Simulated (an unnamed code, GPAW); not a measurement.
## Energy-loss spectra of SiI2 (model structure) at finite momentum

What would EELS show for SiI2 (model structure) at finite q? The structure is a model built here, which may or may not match a known phase. The cell is first relaxed with the unnamed code.

Program: GPAW 26.7.0. Level of theory: DFT, revPBE, plane-wave PAW (GPAW data sets), scalar-relativistic, RPA, finite momentum transfer. Results are calculated unless marked as measured.

This is a report of a sequence of runs, with most program output left out.

## Step 1: Starting point

The cell holds 3 atoms: 2 I and 1 Si. Its edges and angles: a = 4.046 Å, b = 4.046 Å, c = 30.452 Å, α = 90.0°, β = 90.0°, γ = 120.0°. All Ge replaced by Si in a single layer of GeI2. Vacuum lies along c. The height across the vacuum is the one that the program set for its solve, not the one typed.

## Step 2: Relaxation

The structure was built or cut out here, so it is relaxed before any spectrum is computed.

This step: DFT, revPBE, plane-wave PAW, default files, scalar-relativistic, relaxation (unnamed code).

Input file input.yaml:

```yaml
crystal:
  lattice:
    - [4.0459472387, 0.0, 0.0]
    - [-2.0229736194, 3.5038930911, 0.0]
    - [0.0, 0.0, 19.395]
  atoms:
    - { symbol: I, position: [0.0, 0.0, 0.58574132] }
    - { symbol: I, position: [0.6666666667, 0.3333333333, 0.41425868] }
    - { symbol: Si, position: [0.3333333333, 0.6666666667, 0.5] }
  periodic: [true, true, false]
kpoints:
  mp_grid: { grid: [6, 6, 1] }
scf:
  occupations: { method: fermi_dirac, width: 0.05 }
hamiltonian:
  xc: revpbe
output:
  forces: true
  stress: true
  write_density: true
  write_potential: true
  elf: true
  volumetric_format: npy
relax:
  f_tol: 0.02
  max_steps: 50
  cell: {}
```

Launch:

```
$ dft run input.yaml --threads 1 --pin off --max-ram 4096MiB --backend cpu --events-out ev --progress --plain --runs-dir out
```

The job ended after 24 s (1 thread of Arm Neoverse V2, shared host; peak memory 0.58 GiB).

With the open boundary the program solves in a cell lengthened to 30.5 Å along the normal; volumes below are of that cell.

Relaxation path:

```tsv
step	energy less that of the first step (eV)	largest force component (eV/Å)	volume (Å³)
1	0.0000	0.5805	431.70
2	-0.1212	0.2132	450.84
3	-0.1574	0.0585	466.46
4	-0.1647	0.0055	478.38
5	-0.1649	0.0020	480.16
6*	-0.1658	0.0021	480.16
```

Relaxation steps marked * repeat the geometry before them on a plane-wave basis chosen anew for their cell, so energy and pressure can jump there.

The run keeps the 12 symmetry operations that it works with, so distortions that break them were not tested.

```tsv
cell as run	before	after	change
a (Å)	4.046	4.267	+5.5 %
b (Å)	4.046	4.267	+5.5 %
```

The atoms that moved most (Å, along periodic axes as changes of fractional coordinates times the final cell, across vacuum about the mean position):

```tsv
atom	dx	dy	dz	length
I1	0.000	0.000	0.036	0.036
I2	0.000	0.000	-0.036	0.036
```

The relaxed structure:

```cif
data_structure
_symmetry_space_group_name_H-M 'P 1'
_symmetry_Int_Tables_number 1
_cell_length_a 4.2670
_cell_length_b 4.2670
_cell_length_c 30.4518
_cell_angle_alpha 90.000
_cell_angle_beta 90.000
_cell_angle_gamma 120.000
_cell_volume 480.16
loop_
_atom_site_label
_atom_site_type_symbol
_atom_site_fract_x
_atom_site_fract_y
_atom_site_fract_z
_atom_site_occupancy
I1 I 0.00000 0.00000 0.37426 1
I2 I 0.66667 0.33333 0.26265 1
Si3 Si 0.33333 0.66667 0.31845 1
```

The relaxation ends with a largest force component of 0.0021 eV/Å.

## Step 3: Ground state

The self-consistent density comes first; it also tells whether there is a gap, which decides the occupations and the need for a Drude term.

This step: DFT, revPBE, plane-wave PAW (GPAW data sets), scalar-relativistic, ground state (GPAW 26.7.0).

The cell differs from the one that the last finished run ended in (c 30.452 → 19.395 Å).

Input file gs.py:

```python
from ase import Atoms
from ase.dft.bandgap import bandgap
from gpaw import GPAW, PW, FermiDirac

atoms = Atoms(['I', 'I', 'Si'],
              cell=[[4.266980166050, 0.000000000029, 0.000000000000],
                    [-2.133490083050, 3.695313221229, 0.000000000000],
                    [0.000000000000, 0.000000000000, 19.395000000000]],
              scaled_positions=[[0.000000000000, 0.000000000000, 0.587613554200],
                                [0.666666666667, 0.333333333333, 0.412386445800],
                                [0.333333333333, 0.666666666667, 0.500000000000]],
              pbc=[True, True, False])
atoms.calc = GPAW(mode=PW(400), xc='revPBE', kpts={'size': (6, 6, 1), 'gamma': True},
                  occupations=FermiDirac(0.05), maxiter=150, txt='gs.txt')
print('energy (eV)', atoms.get_potential_energy())
print('Fermi level (eV)', atoms.calc.get_fermi_level())
print('valence electrons', atoms.calc.get_number_of_electrons())
print('gap (eV)', bandgap(atoms.calc, output=None)[0])
print('direct gap (eV)', bandgap(atoms.calc, direct=True, output=None)[0])
atoms.calc.write('gs.gpw')
```

Launch:

```
$ OMP_NUM_THREADS=1 python gs.py
```

Read-outs, printed or worked out from the files:

* energy: -7.871 eV
* Fermi energy: -1.579 eV
* gap on the k-mesh: 1.754 eV
* direct gap on the mesh: 2.191 eV
* electrons: 18

There is a gap, 1.75 eV on this mesh (points off the mesh can give less).

## Step 4: Bands for the response

At the fixed density, many empty bands are solved on the mesh of the response, since the spectrum sums over them.

This step: DFT, revPBE, plane-wave PAW (GPAW data sets), scalar-relativistic, bands at fixed density (GPAW 26.7.0).

Input file nscf.py:

```python
from ase.dft.bandgap import bandgap
from gpaw import GPAW, FermiDirac

calc = GPAW('gs.gpw').fixed_density(kpts={'size': (18, 18, 1), 'gamma': True}, nbands=60, convergence={'bands': 54},
                                    occupations=FermiDirac(0.001), txt='nscf.txt')
print('gap (eV)', bandgap(calc, output=None)[0])
print('direct gap (eV)', bandgap(calc, direct=True, output=None)[0])
print('top band over the Fermi level (eV)', min(calc.get_eigenvalues(kpt=k)[53] for k in range(len(calc.get_ibz_k_points()))) - calc.get_fermi_level())
calc.write('full.gpw', mode='all')
```

Launch:

```
$ OMP_NUM_THREADS=1 python nscf.py
```

This step gave:

| Item | Value |
| --- | --- |
| gap on the k-mesh | 1.714 eV |
| direct gap on the mesh | 2.184 eV |

## Step 5: Loss at finite momentum

The inverse dielectric function at finite momentum is what electrons and inelastic X-rays measure.

This step: DFT, revPBE, plane-wave PAW (GPAW data sets), scalar-relativistic, RPA, finite momentum transfer (GPAW 26.7.0).

Input file eels.py:

```python
import numpy as np
from gpaw.response.df import DielectricFunction

df = DielectricFunction('full.gpw', frequencies={'type': 'nonlinear', 'domega0': 0.03, 'omega2': 8},
                        ecut=30,
                        eta=0.1,
                        nbands=54,
                        truncation='2D',
                        txt='df.txt')
for i, q_c in enumerate([[0.0000000000, 0.0555555556, 0.0000000000], [0.0000000000, 0.1111111111, 0.0000000000], [0.0000000000, 0.2222222222, 0.0000000000], [0.0000000000, 0.3333333333, 0.0000000000], [0.0000000000, 0.5000000000, 0.0000000000]]):
    df.get_eels_spectrum(xc='RPA', q_c=np.array(q_c), filename=f'eels_{i}.csv')
```

Launch:

```
$ OMP_NUM_THREADS=1 python eels.py
```

Numbers from this step:

- centre of weight of the strongest loss peak in the window: 5.862 eV

The loss function −Im 1/ε(q,E) has structure finer than the step of the table below, so its rows give means over 0.5 eV, whole bins alone (the curve runs from 0 to 16.0 eV). Peaks (eV: height): q = 0.09 Å⁻¹ 5.82: 3.42, 8.58: 1.05; q = 0.19 Å⁻¹ 6.07: 1.54, 11.33: 0.85; q = 0.38 Å⁻¹ 6.33: 0.690, 13.25: 0.656; q = 0.57 Å⁻¹ 6.55: 0.378, 14.04: 0.443; q = 0.85 Å⁻¹ 7.15: 0.272, 8.09: 0.169.

The momentum lies along (0.00, 1.00, 0.00); shown as far as the bands summed reach, 16 eV; for a sheet the height is as the program scales it. Table of loss function −Im 1/ε(q,E) by energy loss; means over each step:

```tsv
energy loss (eV)	q = 0.09 Å⁻¹	q = 0.19 Å⁻¹	q = 0.38 Å⁻¹	q = 0.57 Å⁻¹	q = 0.85 Å⁻¹
0.5	0.00255	0.00122	6.2e-4	4.3e-4	3.0e-4
1.0	0.00562	0.00265	0.00132	9.1e-4	6.3e-4
1.5	0.0104	0.00474	0.00228	0.00157	0.00107
2.0	0.0291	0.0114	0.00472	0.00378	0.00179
2.5	0.109	0.0443	0.0168	0.00991	0.00586
3.0	0.188	0.0737	0.0330	0.0206	0.0143
3.5	0.276	0.104	0.0439	0.0293	0.0278
4.0	0.400	0.149	0.0783	0.0601	0.0442
4.5	0.671	0.234	0.0817	0.0634	0.0615
5.0	0.756	0.270	0.0957	0.0574	0.0644
5.5	1.41	0.363	0.164	0.109	0.115
6.0	2.48	1.28	0.494	0.285	0.143
6.5	1.03	0.961	0.604	0.368	0.135
7.0	0.569	0.548	0.412	0.336	0.219
7.5	0.567	0.390	0.297	0.258	0.174
8.0	0.814	0.501	0.280	0.200	0.151
8.5	1.00	0.586	0.262	0.156	0.137
9.0	0.982	0.608	0.252	0.157	0.126
9.5	0.880	0.674	0.301	0.184	0.121
10.0	0.800	0.673	0.371	0.237	0.155
10.5	0.884	0.696	0.427	0.285	0.162
11.0	0.913	0.754	0.432	0.266	0.171
11.5	0.845	0.829	0.460	0.288	0.173
12.0	0.734	0.808	0.517	0.323	0.187
12.5	0.632	0.799	0.572	0.364	0.206
13.0	0.522	0.722	0.613	0.411	0.228
13.5	0.420	0.573	0.620	0.432	0.240
14.0	0.381	0.505	0.568	0.441	0.255
14.5	0.310	0.430	0.514	0.427	0.268
15.0	0.244	0.325	0.433	0.410	0.273
15.5	0.243	0.290	0.373	0.388	0.284
```

## Step 6: Outcome

| Property | Result |
| --- | --- |
| centre of weight of the strongest loss peak in the window (loss at finite momentum, q = 0.09 per Å) | 5.86 eV |

**Reading.** At q = 0.09 Å⁻¹ the loss function has distinct maxima near 4.9 eV, 5.8 eV, 8.6 eV and 11.2 eV. Heights and fine structure depend on the k-mesh and the broadening typed. Spin-orbit coupling is left out although heavy atoms are present. The window ends at 16 eV, and stronger loss can lie above it. Excitons are missing, and the revPBE gap shifts the onset of loss.

[Machine, clock and banner lines and Python warnings are left out of the logs.]

[Logs are printed without paths, hosts, clocks, repeated set-up lines and the standing remarks that a program may print on its own settings, such as how far it seeks lower states.]

[Hosts, paths, dates, database ids (printed as entryN), source tags and the programs' standing remarks are cut or masked in the printed files.]
